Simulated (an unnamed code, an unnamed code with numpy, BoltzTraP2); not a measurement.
# Carriers in GaAs, part 2 of 2

How do electrons and holes move in GaAs? Find the band edges, their curvature and the transport coefficients against doping.

unnamed code; DFT LDA, scalar-relativistic, plane waves, PAW.

So far, gap on the ground-state mesh (eV): step 2 (a first look on a coarse mesh) 0.280; step 3 (k-mesh 12×12×12, smearing width 0.01 eV) 0.285; step 5 (k-mesh 12×12×12, smearing width 0.01 eV, other band count) 0.285.

**6. Transport from the interpolated bands**

The bands are interpolated by star functions and summed on a fine mesh. With rigid bands and one relaxation time τ, the Seebeck coefficient is free of τ and the conductivities scale with it.

This step: DFT LDA, scalar-relativistic, plane waves, PAW (unnamed code with numpy post-processing).

This step gave:

```yaml
hole_density_of_states_mass_at_300_k: 1.13 m_e, all valleys
electron_density_of_states_mass_at_300_k: 0.0375 m_e, all valleys; rough where light
gap_used: 0.2848 eV
```

Rigid bands, constant relaxation time; rows that the mesh does not resolve are left out; x, y and z agree. Transport, by row:

```tsv
T (K)	doping (cm^-3, + holes)	mu - E_VBM (eV)	S x (uV/K)	sigma/tau x (1/(Ω m s))	kappa_e/tau x (W/(m K s))	S² sigma/tau x (W/(m K² s))	R_H, B along z (cm³/C)	Lorenz number (1e-8 V²/K²)	conductivity mass (m_e)	minority/majority carriers	mean S with tau ~ 1/DOS (uV/K)
300	-1.00e21	1.286	-25.1	1.38e20	1.02e15	8.64e10	-0.005	2.47	0.205	7.40e-24	10.4
300	-3.00e20	1.052	-41.8	5.23e19	3.72e14	9.13e10	-0.0176	2.37	0.162	2.20e-19	-15.7
300	-1.00e20	0.9288	-66.7	2.12e19	1.59e14	9.44e10	-0.0581	2.49	0.133	7.50e-17	25.1
300	-3.00e19	0.8288	-51.7	8.87e18	8.33e13	2.37e10	-0.21	3.13	0.0953	1.20e-14	61.7
300	1.00e17	0.1473	625.8	8.28e15	4.00e11	3.24e9	24.6	16.1	0.343	0.0088	-511.8
300	1.00e18	0.0878	537	7.58e16	4.63e11	2.19e10	7.95	2.03	0.372	8.90e-5	344
300	3.00e18	0.0588	443.8	2.28e17	1.29e12	4.49e10	2.66	1.88	0.371	9.70e-6	366.8
300	1.00e19	0.0258	341.4	7.67e17	4.26e12	8.94e10	0.787	1.85	0.367	8.10e-7	281.7
300	3.00e19	-0.0076	249.9	2.35e18	1.29e13	1.47e11	0.252	1.83	0.359	7.40e-8	200.1
300	1.00e20	-0.0546	152.9	8.16e18	4.49e13	1.91e11	0.0692	1.84	0.345	3.60e-9	123.2
300	3.00e20	-0.1263	76	2.42e19	1.56e14	1.40e11	0.0208	2.15	0.349	7.50e-11	52.9
300	1.00e21	-0.2816	37.4	7.15e19	5.10e14	1.00e11	0.00581	2.38	0.394	5.60e-14	19.8
600	-1.00e21	1.27	-51.7	1.35e20	2.02e15	3.59e11	-0.00507	2.5	0.209	2.00e-12	7.1
600	-3.00e20	1.04	-80.3	5.11e19	7.12e14	3.29e11	-0.0179	2.32	0.166	5.90e-10	-5.8
600	-1.00e20	0.9042	-112.4	2.06e19	3.35e14	2.61e11	-0.0597	2.71	0.136	2.40e-8	71.7
600	-3.00e19	0.7787	-95.6	8.63e18	1.87e14	7.88e10	-0.22	3.62	0.098	9.10e-7	39.8
600	-1.00e19	0.6198	-68.1	4.26e18	7.15e13	1.98e10	-0.646	2.79	0.0661	5.90e-5	-20.8
600	1.00e17	0.2746	-125.6	2.71e17	1.96e13	4.27e9	-12.7	12.1	-	0.79	-196.9
600	1.00e18	0.2272	108.1	1.98e17	2.71e13	2.31e9	-9.89	22.8	-	0.14	-258
600	3.00e18	0.1768	381.1	2.84e17	2.12e13	4.13e10	-0.588	12.4	0.304	0.021	-301.2
600	1.00e19	0.1144	401.9	8.03e17	1.47e13	1.30e11	0.57	3.06	0.351	0.002	-143.9
600	3.00e19	0.0542	321.4	2.38e18	2.67e13	2.45e11	0.22	1.87	0.356	2.10e-4	154.1
600	1.00e20	-0.0198	221.9	7.91e18	8.53e13	3.89e11	0.0652	1.8	0.356	1.50e-5	172.5
600	3.00e20	-0.1096	137.2	2.32e19	2.75e14	4.38e11	0.0207	1.97	0.364	9.00e-7	101
600	1.00e21	-0.2734	72	7.07e19	9.54e14	3.67e11	0.00566	2.25	0.398	1.10e-8	41.8
900	-3.00e20	1.016	-115.8	4.92e19	1.06e15	6.59e11	-0.0183	2.39	0.172	1.20e-6	23.9
900	-1.00e20	0.8647	-150.2	1.98e19	5.21e14	4.47e11	-0.0621	2.92	0.142	2.60e-5	60.4
900	-3.00e19	0.7172	-144.7	8.09e18	2.85e14	1.69e11	-0.233	3.92	0.105	5.80e-4	11.1
900	-1.00e19	0.5695	-129.2	3.84e18	1.31e14	6.41e10	-0.687	3.78	0.0742	0.012	-44.5
900	-1.00e17	0.3574	-96.8	1.11e18	9.65e13	1.04e10	-2.66	9.63	-	0.95	-141.3
900	1.00e17	0.3526	-90.6	1.08e18	9.88e13	8.90e9	-2.7	10.1	-	0.95	-144.5
900	1.00e18	0.3321	-56.6	9.73e17	1.09e14	3.12e9	-2.8	12.4	-	0.6	-157.5
900	3.00e18	0.2948	41.6	8.57e17	1.26e14	1.48e9	-2.47	16.4	-	0.25	-182.3
900	1.00e19	0.22	280.8	1.05e18	1.18e14	8.25e10	-0.473	12.5	-	0.043	-231.3
900	3.00e19	0.135	342.2	2.40e18	8.35e13	2.81e11	0.136	3.87	0.355	0.0053	-188.6
900	1.00e20	0.0324	267.1	7.64e18	1.37e14	5.45e11	0.0604	2	0.369	4.40e-4	76.9
900	3.00e20	-0.0797	181.8	2.24e19	3.89e14	7.40e11	0.0201	1.93	0.378	3.50e-5	122.1
900	1.00e21	-0.2588	103.7	6.95e19	1.33e15	7.48e11	0.00552	2.13	0.405	1.00e-6	64.1
```

Mean of the diagonal. Seebeck coefficient against p-type doping:

```tsv
p-type doping (cm^-3)	300 K (μV/K)	600 K (μV/K)	900 K (μV/K)
1.0e17	626	-126	-90.6
1.0e18	537	108	-56.6
3.0e18	444	381	41.6
1.0e19	341	402	281
3.0e19	250	321	342
1.0e20	153	222	267
3.0e20	76	137	182
1.0e21	37.4	72	104
```

Density of states against energy, zero at the valence-band maximum; read off at these points:

```tsv
energy (eV)	density of states (states/eV/cell)
-1.50	1.33
-1.46	1.33
-1.40	1.21
-1.36	1.36
-1.30	1.29
-1.20	1.24
-1.16	1.34
-1.10	0.988
-1.00	0.785
-0.90	0.695
-0.80	0.6
-0.70	0.529
-0.60	0.477
-0.50	0.381
-0.40	0.328
-0.30	0.266
-0.20	0.212
-0.10	0.14
0.00	0.012
0.10	0
0.20	0
0.30	0
0.40	0
0.50	0.002
0.60	0.00300
0.70	0
0.80	0.006
0.90	0.029
1.00	0.056
1.10	0.122
1.20	0.124
1.30	0.2
1.40	0.383
1.50	0.484
1.60	0.636
1.70	0.735
```

The hot, lightly doped rows show conduction by both carriers. Its onset is set by the gap, which a semilocal level does not get right.

Settings: bands on 20×20×20 points, 1607 star functions (5 a point), sums on 120×120×120; no shift of the gap.

The thermal density-of-states mass of electrons, 0.037 mₑ, differs from 0.018 mₑ from the curvature and the valley count: the sum on the mesh is rough for so light a band.

**7. The same bands in BoltzTraP2**

A public code on the same bands checks the own sums.

This step: DFT LDA, scalar-relativistic, plane waves, PAW; rigid bands, constant relaxation time (BoltzTraP2 26.3.1).

The run is started by

```console
$ btp2 -vv -n 4 interpolate -m 5 -e -0.1 -E 0.1 boltztrap.boltztrap
$ btp2 -vv -n 4 integrate interpolation.bt2 250:800:250
```

Numbers of over 12 decimals in the logs are rounded to 6 here.

The log of the run:

```text
[... loader messages cut ...]
INFO    │ successfully loaded a VASP calculation
INFO    │ Fermi energy: 0.294422
INFO    │ Number of independent second-order linear response tensors: 1
INFO    │ Nvalence (before BANDANA) = 28.0
INFO    │ BANDANA output
INFO    │ 11 0.036657 0.289182 True
INFO    │ 12 0.142656 0.289182 True
INFO    │ 13 0.165547 0.289182 True
INFO    │ 14 0.299647 0.455830 True
INFO    │ 15 0.346451 0.504900 True
INFO    │ Nvalence (after BANDANA chops off low and high lying bands) = 6.0
INFO    │ there are 256 irreducible k points in the input
INFO    │ 1280 irreducible k points have been requested
INFO    │ 48 unique rotations
INFO    │ 61440 total k points in the sphere
INFO    │ 1522 irreducible k points have been generated
INFO    │ the interpolation took 0.571 s
INFO    │ about to save the results to <dir>
INFO    │ saving the results took 0.0944 s
INFO    │ successfully loaded a BT2 calculation
INFO    │ Fermi energy: 0.294422
INFO    │ sucessfully loaded interpolation.bt2
INFO    │ rebuilding the bands took 0.857 s
INFO    │ computing the DOS took 0.49 s
INFO    │ smoothing the DOS took 0.000876 s
INFO    │ Temperatures: [250. 500. 750.]
INFO    │ Fermi level from DFT: 0.294422
INFO    │ Refined Fermi level: 0.294493
INFO    │ Intrinsic chemical potential for each T: [0.29449259 0.29863837 0.30097428]
INFO    │ Chemical potentials: [0.05867917 0.05907483 0.05947049 ... 0.48440944 0.4848051  0.48520076]
INFO    │ computing the FD moments took 0.455 s
INFO    │ trace output file: interpolation.trace
INFO    │ conductivity/seebeck output file: interpolation.condtens
INFO    │ Hall coefficient output file: interpolation.halltens
INFO    │ JSON output file: interpolation.btj
```

Run time: 6.4 s. Hardware: 4 threads of Intel Xeon Platinum 8375C at 2.90GHz (Ice Lake), shared host; peak memory 0.46 GiB; 8 s of CPU time.

Resolved: 1.6 or more steps of the interpolation mesh to the thermal or Fermi wavevector, and some 400 points in the thermal shell; interpolated between the rows of .condtens and .halltens to the stated doping; x, y and z agree. Transport, by row:

```tsv
T (K)	doping (cm^-3, + holes)	mu - E_VBM (eV)	S x (uV/K)	sigma/tau x (1/(Ω m s))	kappa_e/tau x (W/(m K s))	R_H xyz, B along z (cm³/C)	resolved by the mesh
250	-1.00e21	1.29	-44	1.39e20	8.32e14	-0.00491	no
250	-3.00e20	1.051	-17.8	5.02e19	3.25e14	-0.0192	no
250	-1.00e20	0.9299	-40.2	1.81e19	1.52e14	-0.0707	no
250	-3.00e19	0.8386	-53.7	1.25e19	5.19e13	-0.151	no
250	-1.00e19	0.6479	-71.4	7.03e18	1.99e13	-0.384	no
250	-1.00e18	0.3913	-120.6	1.31e18	1.60e12	-3.12	no
250	1.00e18	0.0678	522.8	6.92e16	3.57e11	5.24	no
250	1.00e19	0.0153	327.5	7.10e17	3.57e12	0.518	no
250	3.00e19	-0.0142	238.3	2.23e18	1.06e13	0.17	no
250	1.00e20	-0.0572	139.2	8.19e18	3.71e13	0.0525	no
250	3.00e20	-0.1266	67.5	2.45e19	1.34e14	0.0266	no
250	1.00e21	-0.2828	38.6	6.75e19	4.37e14	0.00467	no
500	-1.00e21	1.276	-47.1	1.36e20	1.69e15	-0.00505	no
500	-3.00e20	1.045	-67.2	5.12e19	6.08e14	-0.018	no
500	-1.00e20	0.9141	-92.3	2.07e19	2.92e14	-0.0604	no
500	-3.00e19	0.7983	-105	8.52e18	1.40e14	-0.214	no
500	-1.00e19	0.6323	-57.2	5.19e18	4.44e13	-0.531	no
500	-1.00e18	0.3624	-151.8	7.91e17	4.75e12	-5.02	no
500	1.00e18	0.1826	388.9	9.98e16	9.66e12	-3.33	yes
500	1.00e19	0.0834	396.5	7.84e17	7.66e12	0.588	yes
500	3.00e19	0.0322	304.8	2.36e18	2.02e13	0.203	yes
500	1.00e20	-0.0326	203.1	8.00e18	6.97e13	0.0636	yes
500	3.00e20	-0.1157	117.8	2.37e19	2.32e14	0.023	no
500	1.00e21	-0.2769	63.4	6.99e19	8.22e14	0.00522	yes
750	-1.00e21	1.259	-66.2	1.33e20	2.49e15	-0.00511	yes
750	-3.00e20	1.03	-99	5.01e19	8.87e14	-0.0181	no
750	-1.00e20	0.8863	-130	2.04e19	4.31e14	-0.0608	no
750	-3.00e19	0.7493	-120.1	8.21e18	2.47e14	-0.231	no
750	-1.00e19	0.5995	-103.5	4.25e18	9.04e13	-0.632	no
750	-1.00e18	0.3615	-131.7	9.45e17	3.58e13	-3.73	no
750	1.00e18	0.2862	-37.7	5.15e17	5.77e13	-5.32	no
750	1.00e19	0.1672	371.9	8.56e17	4.54e13	0.127	yes
750	3.00e19	0.0938	340.5	2.35e18	4.27e13	0.188	yes
750	1.00e20	0.0055	246.5	7.75e18	1.07e14	0.0631	yes
750	3.00e20	-0.0953	159.9	2.28e19	3.31e14	0.0212	yes
750	1.00e21	-0.2669	89.4	6.97e19	1.15e15	0.00543	yes
```

**8. Transport again, with the gap or the interpolation changed**

A gap that is too small overstates the minority carriers when hot, so the conduction bands are shifted up rigidly.

This step: DFT LDA, scalar-relativistic, plane waves, PAW (unnamed code with numpy post-processing).

This step gave:

| Property | Result |
| --- | --- |
| gap used | 1.412 eV |

Mean of the diagonal. Table of Seebeck coefficient by n-type doping:

```tsv
n-type doping (cm^-3)	300 K (μV/K)	600 K (μV/K)	900 K (μV/K)
1.0e17	-	-	-429
1.0e18	-	-	-242
3.0e18	-	-	-
1.0e19	-	-68.1	-132
3.0e19	-51.7	-95.6	-145
1.0e20	-66.7	-112	-150
3.0e20	-41.8	-80.3	-116
1.0e21	-25.1	-51.7	-
```

Mean of the diagonal. Table of Seebeck coefficient by p-type doping:

```tsv
p-type doping (cm^-3)	300 K (μV/K)	600 K (μV/K)	900 K (μV/K)
1.0e17	736	814	858
1.0e18	538	615	663
3.0e18	444	520	569
1.0e19	342	417	465
3.0e19	250	323	371
1.0e20	153	222	270
3.0e20	76	137	182
1.0e21	37.4	72	104
```

Settings: bands on 20×20×20 points, 1607 star functions (5 a point), sums on 120×120×120; conduction bands shifted by 1.13 eV, to a gap of 1.41 eV (a typed value near the measured gaps).

For p-type 1e18 cm⁻³ at 900 K the Seebeck coefficient goes from -57 to 663 µV/K.

**9. Results**

* gap: 0.285 eV, direct
* valence-band maximum: Γ
* conduction-band minimum: Γ
* electron masses (mₑ): 0.0175, 0.0175, 0.0175
* hole masses along [100], from the top branch down (mₑ): 0.342, 0.342, 0.0175
* hole masses along [111], from the top branch down (mₑ): 0.803, 0.803, 0.0165
* Seebeck coefficient at 300 K, p-type 1e19 cm⁻³ (x, y, z): 341, 341, 341 µV/K

GaAs has a direct gap of 0.28 eV at this level, from Γ to Γ, with conductivity masses of 0.018 mₑ (from the curvature) for electrons and 0.37 mₑ (thermal average) for holes. The conduction valley is nearly isotropic. It turns non-parabolic quickly (3.2 per eV), so the mass rises with filling. The valence top is 3-fold degenerate, so holes have several branches whose masses depend on direction. Spin–orbit coupling, left out here, would split a branch off, which lowers the hole density of states and the p-type Seebeck coefficient. At 1e20 cm⁻³ and 300 K the power factor over τ is larger for holes, by a factor of 2.0; equal relaxation times are assumed, which favours heavy bands. At low doping and high temperature, carriers excited across this gap cut the Seebeck coefficient and raise the Lorenz number. In a two-band k·p picture mₑ/m* = 1 + E_P/E_g, which gives a Kane energy of 16 eV: the mass scales with the gap, so a level that opens the gap makes the electrons heavier. The Seebeck values of the summary belong to the unshifted gap; the run with the wider gap shows how much of them is due to minority carriers. Semilocal functionals usually give gaps that are too small, and light masses that are too light along with them. Spin–orbit coupling is left out, which can shift and split bands of the heavier elements. The cell is held at the given size, where this functional leaves a pressure of -1.9 GPa; gaps, masses and elastic constants belong to that cell.

Calculation against experiment:

| quantity | measured | LDA |
| --- | --- | --- |
| band gap (direct gap) (eV) | 1.418 | 0.28 (-1.13 eV) |

Measured values from arxiv:0805.2212 (2008).

How well it matches: The band gap is off by -1.13 eV: a clear miss. Local and semilocal functionals usually give gaps below the measured ones. An optical gap can lie under the band gap by the exciton's binding. Zero-point and thermal motion shift the measured gap.

[Launcher and loader lines and one remark on files are left out of these logs.]

[Logs are printed without paths, hosts, clocks, repeated set-up lines and the standing remarks that a program may print on its own settings, such as how far it seeks lower states.]

[Hosts, paths, dates, database ids (printed as entryN), source tags and the programs' standing remarks are cut or masked in the printed files.]
